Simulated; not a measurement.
# O_P in BP (F-43m), charge +1

How does the lattice of BP (F-43m) respond to O_P at charge +1, and which states lie at the filling edge? The model is a cell of 54 host atoms with 1 P taken out and 1 O put in.

Method: plane-wave PAW DFT, r2SCAN; relaxation and single points of a defect supercell at fixed charge in a uniform background.

## (1) The structure

The cell holds 54 atoms: 27 B, 26 P and 1 O. Cell: a = 9.623 Å, b = 9.623 Å, c = 9.623 Å, α = 60.0°, β = 60.0°, γ = 60.0°. It derives from BP (space group F-43m). Nearest the centre at fractional (0.250, 0.583, 0.583): O10 at 0.00 Å, B35 at 1.96 Å, B29 at 1.96 Å, B17 at 1.96 Å, B33 at 1.96 Å, P28 at 3.21 Å, P14 at 3.21 Å, P6 at 3.21 Å. The cell carries charge +1.

As a file:

```xyz
54
Lattice="0.0000 6.8046 6.8046 6.8046 0.0000 6.8046 6.8046 6.8046 0.0000" Properties=species:S:1:pos:R:3 pbc="T T T"
B     0.0000    0.0000    0.0000
P     3.4023    3.4023    3.4023
B     2.2682    2.2682    0.0000
P     5.6705    5.6705    3.4023
B     4.5364    4.5364    0.0000
P     7.9386    7.9386    3.4023
B     2.2682    0.0000    2.2682
P     5.6705    3.4023    5.6705
B     4.5364    2.2682    2.2682
O     7.9386    5.6705    5.6705
B     6.8046    4.5364    2.2682
P    10.2068    7.9386    5.6705
B     4.5364    0.0000    4.5364
P     7.9386    3.4023    7.9386
B     6.8046    2.2682    4.5364
P    10.2068    5.6705    7.9386
B     9.0727    4.5364    4.5364
P    12.4750    7.9386    7.9386
B     0.0000    2.2682    2.2682
P     3.4023    5.6705    5.6705
B     2.2682    4.5364    2.2682
P     5.6705    7.9386    5.6705
B     4.5364    6.8046    2.2682
P     7.9386   10.2068    5.6705
B     2.2682    2.2682    4.5364
P     5.6705    5.6705    7.9386
B     4.5364    4.5364    4.5364
P     7.9386    7.9386    7.9386
B     6.8046    6.8046    4.5364
P    10.2068   10.2068    7.9386
B     4.5364    2.2682    6.8046
P     7.9386    5.6705   10.2068
B     6.8046    4.5364    6.8046
P    10.2068    7.9386   10.2068
B     9.0727    6.8046    6.8046
P    12.4750   10.2068   10.2068
B     0.0000    4.5364    4.5364
P     3.4023    7.9386    7.9386
B     2.2682    6.8046    4.5364
P     5.6705   10.2068    7.9386
B     4.5364    9.0727    4.5364
P     7.9386   12.4750    7.9386
B     2.2682    4.5364    6.8046
P     5.6705    7.9386   10.2068
B     4.5364    6.8046    6.8046
P     7.9386   10.2068   10.2068
B     6.8046    9.0727    6.8046
P    10.2068   12.4750   10.2068
B     4.5364    4.5364    9.0727
P     7.9386    7.9386   12.4750
B     6.8046    6.8046    9.0727
P    10.2068   10.2068   12.4750
B     9.0727    9.0727    9.0727
P    12.4750   12.4750   12.4750
```

Known beforehand: the electronic dielectric constant, 9.31, and the static one, 9.42, computed on the host (DFPT, PBEsol, on the r2SCAN cell), and a cell off the functional's own equilibrium shifts the ionic part.

The cell's shortest repeat is 9.6 Å.

The total moment is held at 2 μB.

## (2) Relaxation, r2SCAN

Each atom starts 0.05 Å or so off its site in a random direction: a symmetric start keeps its symmetry, and would miss off-centre moves and Jahn–Teller distortions. Forces are taken on a 2×2×2 shifted mesh. The cell holds 1 electron fewer than the neutral one, with a uniform background that keeps it neutral on the whole. The moment is locked at 2 μB to get this spin state; other moments, where tried, are runs of their own.

Contents of qp1_M2.relax/input.yaml:

```yaml
crystal:
  lattice:
    - [0.0, 2.26818541, 2.26818541]
    - [2.26818541, 0.0, 2.26818541]
    - [2.26818541, 2.26818541, 0.0]
  atoms:
    - { symbol: B, position: [0.0, 0.0, 0.0] }
    - { symbol: P, position: [0.75, 0.75, 0.75] }
  supercell: [3, 3, 3]
  defects: [{ substitution: { at: 9, symbol: O } }]
total_charge: 1
basis:
  ecutwfc: 500
  xc_grid: 2
hamiltonian:
  xc: r2scan
  pseudopotentials: { kind: paw, paw: { folder: soft_1 } }
kpoints:
  mp_grid: { grid: [2, 2, 2], shift: [0.5, 0.5, 0.5] }
magnetization:
  spin_polarized: true
  initial_magnetization: 2
  spin_locking: { lock_magnetization: hard }
scf:
  occupations: { method: fixed }
  max_iter: 100
output:
  forces: true
  charged_corrections: { epsilon: 9.31, static_epsilon: 9.42 }
relax:
  f_tol: 0.02
  max_steps: 80
  random_displacement: { amplitude: 0.05, seed: 4669 }
checkpoint:
  write: "../qp1_M2.relax.run"
  compress: false
  write_wavefunctions: true
  write_every: 100000
```

Launch:

```console
> dft run input.yaml --threads 4 --pin off --max-ram 7536MiB --backend cpu --events-out ev --progress --plain --runs-dir out
```

Numbers of over 12 decimals in the logs are rounded to 6 here.

Log:

```text
[... repeated set-up lines and file paths are left out, and long positions are rounded to six places ...]
Warning: This run holds its total moment fixed (magnetization.spin_locking.lock_magnetization: hard) and mixes its density by anderson or broyden (scf.mixing.algorithm, typed or taken by auto). [...]
Engine: dft, aarch64-unknown-linux-gnu
Pseudopotentials: kind: paw
Pseudopotential: B, paw, valence charge 3, recommended cutoff 500 eV (meta_gga), soft_1/B.paw
Pseudopotential: P, paw, valence charge 5, recommended cutoff 500 eV (meta_gga), soft_1/P.paw
Pseudopotential: O, paw, valence charge 6, recommended cutoff 500 eV (meta_gga), soft_1/O.paw
Functional definition: r2SCAN
  parameter k0 = 0.174
  parameter k1 = 0.065
  parameter a1 = 4.9479
  exchange = r2scan_x(k0 = k0, k1 = k1, a1 = a1)
  correlation = r2scan_c
Crystal: 54 atoms, lattice volume = 630.129 Å³
Basis set: ecut = 500 eV, 16049 PW (Γ), exchange–correlation on 144×144×144 points (8 copies of the dense FFT grid, shifted against one another)
Bands: 163, of which v1, the nominal top of the filled ones, is band 108 counted from 1 (107 counted from 0)
Symmetry: 1 space group operations
k-points: 4 of 8 (time reversal used)
Non-local potential: B, projectors of the file, l = 0: 2, l = 1: 2, l = 2: 1
Non-local potential: P, projectors of the file, l = 0: 2, l = 1: 2, l = 2: 1
Non-local potential: O, projectors of the file, l = 0: 2, l = 1: 2, l = 2: 1
PAW form: soft (Blöchl's): semilocal exchange-correlation on the pseudo side does not see the compensation charge
PAW frozen core: B, regenerated for the run's functional (the file was generated under x = pbe(κ = 0.804, μ = 0.219515), c = pbe(β = 0.066725))
PAW frozen core: P, regenerated for the run's functional (the file was generated under x = pbe(κ = 0.804, μ = 0.219515), c = pbe(β = 0.066725))
PAW frozen core: O, regenerated for the run's functional (the file was generated under x = pbe(κ = 0.804, μ = 0.219515), c = pbe(β = 0.066725))
PAW one-centre angular grid: B, 302 points (default); XC on 223 of its mesh's 2233 points in the sphere
PAW one-centre angular grid: P, 302 points (default); XC on 160 Gauss nodes
PAW one-centre angular grid: O, 302 points (default); XC on 160 Gauss nodes
Initial density: superposition of atomic densities (chi_scale 0.1, normalization cell, long waves kept (reshape's long-wave potential 0.61 eV rms))
Starting moments: Σ|m| = 2 μB on 54 of 54 sites
Initial wavefunctions: pseudopotential atomic-orbital guess
Functional: x = r2scan, c = r2scan; τ floored in thin density (d = 2e-4 eV/Å³)
SCF iter   1: F=—  HF=-24580.052139 eV  |F-HF|=—  |Δ(HF+E_count)|=         —  Δρ=5.65e-2 (↑5.14e-2 ↓5.65e-2)  dr2=1.13e2  dr2_τ=1.70e0  dr2_m=1.16e-1  M=2.000 μB ∫|m|=2.000 μB  β_m=1.20  ethr=3.10e-3  ⟨swp⟩=6.2  Hψ=4986  notcnv=0  defer=406
preconditioner: auto → Resta (q_TF=auto, 2.282 Å⁻¹)  ε∞=4.5  [insulator: Δε(μ)=0.099 eV  Ē_g=11.680 eV  n_scr=136 (ndim 8)  ℏωp=21.7 eV  f_vac=0.000  ε∞_Penn≈4.5]
spin=Collinear: Resta preconditioning applied to the charge; magnetization (m = ρ↑ − ρ↓) channel mixes plain (no charge-response kernel on spin).
SCF iter   2: F=—  HF=-24566.068833 eV  |F-HF|=—  |Δ(HF+E_count)|=    1.40e1  Δρ=3.09e-2 (↑3.06e-2 ↓3.09e-2)  dr2=2.38e1  dr2_τ=3.29e-1  dr2_m=8.87e-2  M=2.000 μB ∫|m|=2.007 μB  β_m=1.20  ethr=3.10e-3  ⟨swp⟩=4.9  Hψ=3001  notcnv=0  defer=414  κ⁻¹=1.0e0(r=1)
SCF iter   3: F=—  HF=-24563.688970 eV  |F-HF|=—  |Δ(HF+E_count)|=    2.38e0  Δρ=2.02e-2 (↑2.02e-2 ↓2.02e-2)  dr2=1.04e1  dr2_τ=3.86e-2  dr2_m=2.54e-3  M=2.000 μB ∫|m|=2.051 μB  β_m=1.20  ethr=3.10e-3  ⟨swp⟩=2.0  Hψ=2258  notcnv=0  defer=414  κ⁻¹=5.2e-2(r=2)
SCF iter   4: F=—  HF=-24562.389548 eV  |F-HF|=—  |Δ(HF+E_count)|=    1.30e0  Δρ=6.82e-3 (↑6.71e-3 ↓6.82e-3)  dr2=1.16e0  dr2_τ=4.79e-3  dr2_m=1.07e-3  M=2.000 μB ∫|m|=2.145 μB  β_m=1.20  ethr=3.10e-3  ⟨swp⟩=2.8  Hψ=1833  notcnv=0  defer=416  κ⁻¹=5.2e-3(r=3)
SCF iter   5: F=—  HF=-24562.352323 eV  |F-HF|=—  |Δ(HF+E_count)|=   3.72e-2  Δρ=3.39e-3 (↑3.39e-3 ↓3.35e-3)  dr2=3.25e-1  dr2_τ=7.80e-4  dr2_m=2.70e-4  M=2.000 μB ∫|m|=2.108 μB  β_m=1.20  ethr=5.38e-4  ⟨swp⟩=2.5  Hψ=1328  notcnv=0  defer=422  κ⁻¹=1.5e-3(r=4)
SCF iter   6: F=—  HF=-24562.346194 eV  |F-HF|=—  |Δ(HF+E_count)|=   6.13e-3  Δρ=1.23e-3 (↑9.88e-4 ↓1.23e-3)  dr2=2.27e-2  dr2_τ=3.53e-4  dr2_m=5.34e-4  M=2.000 μB ∫|m|=2.082 μB  β_m=1.20  ethr=1.50e-4  ⟨swp⟩=2.9  Hψ=1986  notcnv=0  defer=424  κ⁻¹=9.1e-5(r=5)
SCF iter   7: F=—  HF=-24562.348956 eV  |F-HF|=—  |Δ(HF+E_count)|=   2.76e-3  Δρ=5.92e-4 (↑5.91e-4 ↓5.92e-4)  dr2=5.43e-3  dr2_τ=9.62e-5  dr2_m=2.17e-5  M=2.000 μB ∫|m|=2.097 μB  β_m=1.20  ethr=1.05e-5  ⟨swp⟩=3.1  Hψ=1810  notcnv=0  defer=424  κ⁻¹=4.0e-5(r=6)
SCF iter   8: F=—  HF=-24562.351313 eV  |F-HF|=—  |Δ(HF+E_count)|=   2.36e-3  Δρ=3.18e-4 (↑3.03e-4 ↓3.18e-4)  dr2=1.38e-3  dr2_τ=3.03e-5  dr2_m=9.02e-6  M=2.000 μB ∫|m|=2.103 μB  β_m=1.20  ethr=2.51e-6  ⟨swp⟩=2.8  Hψ=2070  notcnv=0  defer=424  κ⁻¹=5.6e-6(r=7)
SCF iter   9: F=—  HF=-24562.351961 eV  |F-HF|=—  |Δ(HF+E_count)|=   6.48e-4  Δρ=1.05e-4 (↑1.01e-4 ↓1.05e-4)  dr2=1.79e-4  dr2_τ=2.12e-6  dr2_m=1.51e-6  M=2.000 μB ∫|m|=2.101 μB  β_m=1.20  ethr=6.38e-7  ⟨swp⟩=2.4  Hψ=1798  notcnv=0  defer=424  κ⁻¹=6.7e-7(r=8)
SCF iter  10: F=—  HF=-24562.352023 eV  |F-HF|=—  |Δ(HF+E_count)|=   6.12e-5  Δρ=2.45e-5 (↑2.40e-5 ↓2.45e-5)  dr2=1.35e-5  dr2_τ=2.30e-7  dr2_m=4.24e-7  M=2.000 μB ∫|m|=2.099 μB  β_m=1.20  ethr=8.27e-8  ⟨swp⟩=2.0  Hψ=1771  notcnv=0  defer=424  κ⁻¹=1.8e-6(r=8)
SCF iter  11: F=—  HF=-24562.352024 eV  |F-HF|=—  |Δ(HF+E_count)|=   1.05e-6  Δρ=1.01e-5 (↑1.01e-5 ↓1.00e-5)  dr2=1.77e-6  dr2_τ=8.14e-8  dr2_m=5.99e-8  M=2.000 μB ∫|m|=2.099 μB  β_m=1.20  ethr=4.63e-9  ⟨swp⟩=4.5  Hψ=3421  notcnv=0  κ⁻¹=1.5e-7(r=8)
SCF iter  12: F=-24562.352023 eV  HF=-24562.352023 eV  |F-HF|=1.77e-7  |Δ(HF+E_count)|=   4.16e-7  Δρ=4.98e-6 (↑4.98e-6 ↓4.95e-6)  dr2=5.10e-7  dr2_τ=2.23e-8  dr2_m=6.16e-9  M=2.000 μB ∫|m|=2.100 μB  ethr=8.20e-10  ⟨swp⟩=3.1  Hψ=2963  notcnv=0
SCF 1 converged in 12 iterations: F = -24562.352023 eV  dr2 = 5.10e-7
  greatest PAW one-centre occupation: 0.905 electrons in one spin orbital (limit 2), on the O atom at site 9 (counted from 0), in its partial waves of l = 0
relax step   1: F+E_penalty+E_count = -24562.35202299 eV  Δ(F+E_penalty+E_count) = +0.000e0 eV  max|allowed force component| = 1.963e0 eV/Å  Δτ_max = 0.0000 Å  (12 SCF iters, dr2 threshold 1.00e-5 eV, accepted)
[... the SCF cycles and remarks between the steps are left out from here to the last step ...]
[...]
SCF iter   1: F=—  HF=-24564.649548 eV  |F-HF|=—  |Δ(HF+E_count)|=         —  Δρ=9.72e-5 (↑9.72e-5 ↓9.55e-5)  dr2=2.14e-4  dr2_τ=2.75e-5  dr2_m=3.27e-7  M=2.000 μB ∫|m|=2.125 μB  β_m=1.20  ethr=8.14e-7  ⟨swp⟩=5.0  Hψ=2606  notcnv=0  defer=423
SCF iter   2: F=—  HF=-24564.649621 eV  |F-HF|=—  |Δ(HF+E_count)|=   7.32e-5  Δρ=7.07e-5 (↑7.06e-5 ↓7.07e-5)  dr2=1.03e-4  dr2_τ=3.37e-7  dr2_m=1.33e-8  M=2.000 μB ∫|m|=2.125 μB  β_m=1.20  ethr=9.92e-8  ⟨swp⟩=2.4  Hψ=2152  notcnv=0  defer=423  κ⁻¹=1.0e0(r=1)
SCF iter   3: F=—  HF=-24564.649614 eV  |F-HF|=—  |Δ(HF+E_count)|=   6.97e-6  Δρ=3.61e-5 (↑3.58e-5 ↓3.61e-5)  dr2=2.52e-5  dr2_τ=1.18e-7  dr2_m=7.57e-9  M=2.000 μB ∫|m|=2.125 μB  β_m=1.20  ethr=4.75e-8  ⟨swp⟩=2.6  Hψ=1793  notcnv=0  defer=416  κ⁻¹=2.1e-1(r=2)
SCF iter   4: F=—  HF=-24564.649403 eV  |F-HF|=—  |Δ(HF+E_count)|=   2.12e-4  Δρ=1.14e-5 (↑1.13e-5 ↓1.14e-5)  dr2=4.32e-6  dr2_τ=1.64e-8  dr2_m=1.50e-9  M=2.000 μB ∫|m|=2.125 μB  β_m=1.20  ethr=1.17e-8  ⟨swp⟩=2.4  Hψ=1739  notcnv=0  defer=414  κ⁻¹=1.0e-2(r=3)
SCF iter   5: F=—  HF=-24564.649403 eV  |F-HF|=—  |Δ(HF+E_count)|=   2.36e-7  Δρ=3.34e-6 (↑3.19e-6 ↓3.34e-6)  dr2=2.41e-7  dr2_τ=2.35e-9  dr2_m=4.59e-9  M=2.000 μB ∫|m|=2.125 μB  β_m=1.20  ethr=2.00e-9  ⟨swp⟩=2.0  Hψ=1779  notcnv=0  defer=414  κ⁻¹=1.4e-3(r=4)
SCF iter   6: F=-24564.649403 eV  HF=-24564.649403 eV  |F-HF|=1.75e-8  |Δ(HF+E_count)|=   6.96e-8  Δρ=2.11e-6 (↑2.11e-6 ↓2.06e-6)  dr2=9.26e-8  dr2_τ=7.96e-10  dr2_m=2.95e-10  M=2.000 μB ∫|m|=2.125 μB  ethr=4.63e-11  ⟨swp⟩=4.5  Hψ=3395  notcnv=0
SCF 13 converged in 6 iterations: F = -24564.649403 eV  dr2 = 9.26e-8
relax step  13: F+E_penalty+E_count = -24564.64940293 eV  Δ(F+E_penalty+E_count) = -2.109e-4 eV  max|allowed force component| = 8.513e-3 eV/Å  Δτ_max = 0.0036 Å  (6 SCF iters, accepted)
NSCF: frozen V_eff on 4 k-points
the band table was solved once a step of the walk had ended and its energy, with any forces and stress, was formed, with the checks that follow a solve (7866 applications of the Hamiltonian). They found nothing against the state; [...]
iter 1 solved again at ethr=4.30e-11 eV; its pass at ethr=3.10e-3 eV (dr2=9.28e-8 eV) is discarded
SCF iter   1: F=—  HF=-24564.649403 eV  |F-HF|=—  |Δ(HF+E_count)|=         —  Δρ=2.11e-6 (↑2.11e-6 ↓2.06e-6)  dr2=9.29e-8  dr2_τ=7.95e-10  dr2_m=2.96e-10  M=2.000 μB ∫|m|=2.125 μB  β_m=1.20  ethr=4.30e-11  ⟨swp⟩=1.0  Hψ=3640  notcnv=0
SCF iter   2: F=-24564.649403 eV  HF=-24564.649403 eV  |F-HF|=1.33e-8  |Δ(HF+E_count)|=   1.17e-8  Δρ=1.56e-6 (↑1.56e-6 ↓1.56e-6)  dr2=5.24e-8  dr2_τ=4.50e-10  dr2_m=1.80e-11  M=2.000 μB ∫|m|=2.125 μB  ethr=4.30e-11  ⟨swp⟩=3.0  Hψ=2601  notcnv=0
SCF 14 converged in 2 iterations: F = -24564.649403 eV  dr2 = 5.24e-8
NSCF: frozen V_eff on 4 k-points
the band table was solved once a step of the walk had ended and its energy, with any forces and stress, was formed, with the checks that follow a solve (4938 applications of the Hamiltonian). They found nothing against the state; [...]
SCF converged after 2 iterations
Stability not checked: this state was not tested for a lower state beside it, because the mixer in use, unlike msr1, does not test its closes by its own steps (another_mixer; see scf.mixing.algorithm and scf.lower_state_search)
Magnetization: 2.0000 μB (109.0000 up, 107.0000 down)
Absolute magnetization: 2.1280 μB (∫|ρ↑−ρ↓|, with the PAW one-centre terms)
Spin contamination: 0.0093 ħ² per cell (⟨S²⟩ above its minimum at these occupations)
Per-site moments (μB) at R_I (Å): [(0.013191, 0.806903), (0.00893756, 0.807378), (0.021423, 0.806784), [... 51 left out ...]
Free energy (F): -24564.649403 eV
Harris-Foulkes:  -24564.649403 eV  (|F-HF|=1.33e-8)
Internal energy: -24564.649403 eV  (E = F + TS)
E sigma→0 (E₀):  -24564.649403 eV
Fermi energy:    9.207530 (↑ 9.655383, ↓ 8.759678) eV
--- Per-component energies (eV) ---
  E_band       = 445.156868
  E_kinetic    = 3319.414355
  E_local      = -2069.029961  (includes V_loc(G=0)·N_el)
  E_nonlocal   = 1067.431428
  E_hartree    = 627.483613
  E_xc         = -2724.045213
  E_vxc        = -2952.631796  (∫ρ·V_xc dr)
  E_paw        = -17028.441733  (= ΣΔE_a)
  E_vpaw       = -311.068119  (= ΣTr[D̂ρ^β])
  E_aug_tail   = 0.000271  (compensation charges beyond the density's cutoff)
  E_vtau       = 136.072905  (kinetic-family band-sum trace: ∫τ·v_τ [+ j·A + Jᵃ·Aᵃ] dr)
  E_ewald      = -7754.570384
  E_core_change = -2.891780  (= ΣΔE_core)
  E_smearing   = -0.000000  (= −TS)
  E_closure    = 0.000000  (closes the sum)
  E_deformation_potential = 16.017034  (in the stress; not in F)
  Σ components = -24564.649403   (vs F -24564.649403, Δ=0.00e0)
--- Forces (eV/Å), atoms counted from 1 ---
  atom   1  B     -0.00196928    -0.00171132     0.00254891
  atom   2  P      0.00175384    -0.00065221    -0.00369936
  [... 5 atoms left out ...]
  atom   8  P     -0.00554816    -0.00451231    -0.00311148
  [... 1 atom left out ...]
  atom  10  O      0.00211001    -0.00605743     0.00191101
  [... 3 atoms left out ...]
  atom  14  P      0.00241896    -0.00543118     0.00422511
  [... 1 atom left out ...]
  atom  16  P      0.00533897    -0.00130219     0.00137404
  atom  17  B      0.00346536    -0.00053305     0.00069191
  [... 4 atoms left out ...]
  atom  22  P     -0.00320084     0.00576908    -0.00138664
  [... 3 atoms left out ...]
  atom  26  P     -0.00587916     0.00219727     0.00380279
  [... 2 atoms left out ...]
  atom  29  B     -0.00844601     0.00564219    -0.00403182
  [... 3 atoms left out ...]
  atom  33  B      0.00014848    -0.00027455     0.00077916
  [... 1 atom left out ...]
  atom  35  B      0.00444077     0.00325831     0.00614850
  [... 19 atoms left out ...]
  max |Σ_I F_I| component: 3.50e-3 eV/Å
--- Charged-cell corrections in eV (Makov–Payne, q = +1.000 e, ε = 9.420) ---
  F (periodic)     = -24564.649403  (uncorrected; the corrections below are reported, never added to it)
  E_corr1          = +0.257494  (monopole, q²α_M/2εL)
  F Makov-Payne    = -24564.391909  (F + E_corr1; no measured alignment; for a localised charge, not one spread in a band: unchecked)
  no potential alignment in this run, which stands beside a crystal: run the host's input off dft write-host-input, and read the two finished runs by dft place-levels (neither reads a slab, a wire or a sheet, whose cell leaves a vacuum)
--- Band table (eV; the first three rows and the last of 8) ---
  k-point 0 ↑: bands = ["-13.1831", "-6.9890", "-5.9993", "-5.4005", [... 155 left out ...] "15.3183", "15.4957", "15.5933", "15.9481"]
  k-point 1 ↑: bands = ["-13.1831", "-6.6794", "-6.2980", "-5.9776", [... 155 left out ...] "15.3638", "15.5024", "15.5174", "15.6495"]
  [... further k-points left out ...]
--- Relaxed structure (13 steps of the walk, 12 accepted, 0 SCFs on fresh bases) ---
  F+E_penalty+E_count = -24564.64940293 eV   max|allowed force component| = 8.513e-3 eV/Å
  atoms:
    - { symbol: B, position: [0.000881, -0.001225, -0.000541] }
    - { symbol: P, position: [0.250373, 0.247674, 0.253268] }
    [... 5 atoms left out ...]
    - { symbol: P, position: [0.252256, 0.583791, 0.245679] }
    [... 1 atom left out ...]
    - { symbol: O, position: [0.233130, 0.564555, 0.636668] }
    [... 3 atoms left out ...]
    - { symbol: P, position: [0.252426, 0.917235, 0.245543] }
    [... 1 atom left out ...]
    - { symbol: P, position: [0.248940, 0.909826, 0.583165] }
    - { symbol: B, position: [0.026256, 0.651213, 0.669479] }
    [... 4 atoms left out ...]
    - { symbol: P, position: [0.578485, 0.257026, 0.583085] }
    [... 3 atoms left out ...]
    - { symbol: P, position: [0.585708, 0.583955, 0.245543] }
    [... 2 atoms left out ...]
    - { symbol: B, position: [0.319618, 0.357965, 0.669481] }
    [... 3 atoms left out ...]
    - { symbol: B, position: [0.345783, 0.677308, 0.297886] }
    [... 1 atom left out ...]
    - { symbol: B, position: [0.319632, 0.651119, 0.669958] }
    [... 19 atoms left out ...]
```

Elapsed: 12 min, on 4 threads of Arm Neoverse V1, shared host; peak memory 3.6 GiB; 47 min of CPU time.

The steps of the relaxation:

```tsv
step	energy less that of the first step (eV)	largest force component (eV/Å)
1	0.0000	1.9634
2	-1.3189	1.2709
3	-1.6955	0.2427
4	-1.7130	0.1772
5	-1.7229	0.2242
6	-1.7434	0.3235
7	-1.8698	0.5536
8	-2.1949	0.5289
9	-2.1608	0.8191
10	-2.2911	0.1548
11	-2.2948	0.0702
12	-2.2972	0.0230
13	-2.2974	0.0085
```

Relaxation step 9 was tried and not accepted.

The atoms that moved most (Å, from the sites as typed, ahead of the random displacement, the mean shift of all atoms taken out):

```tsv
atom	dx	dy	dz	length
O10	0.242	0.242	-0.239	0.417
B33	-0.162	-0.162	0.161	0.280
B35	-0.077	-0.077	-0.196	0.224
B29	0.193	-0.080	0.078	0.223
B17	-0.080	0.192	0.077	0.222
P4	0.054	-0.014	0.045	0.072
P46	-0.014	0.053	0.045	0.071
P22	0.053	-0.040	0.018	0.069
```

The largest force component ends at 0.0085 eV/Å, within the tolerance of 0.02 eV/Å. The energy fell by 2.30 eV, counted from the randomly displaced start.

Neighbours of O10 at the end:

```tsv
atom	distance (Å)
B35	1.648
B29	1.651
B17	1.653
B33	2.662
P6	2.871
P48	2.872
P12	2.872
P4	3.168
P46	3.168
P28	3.169
P16	3.169
P22	3.170
P52	3.171
```

(Part 1 of 2 ends here.)

[Logs are printed without paths, hosts, clocks, repeated set-up lines and the standing remarks that a program may print on its own settings, such as how far it seeks lower states.]

[Hosts, paths, dates, database ids (printed as entryN), source tags and the programs' standing remarks are cut or masked in the printed files.]

[A defect's name tells the site on which it was built; relaxed atoms can leave that site.]

[For some hosts the program warned that the k-mesh of the response run may be too coarse for force constants and the static dielectric constant; such warnings are not shown here.]
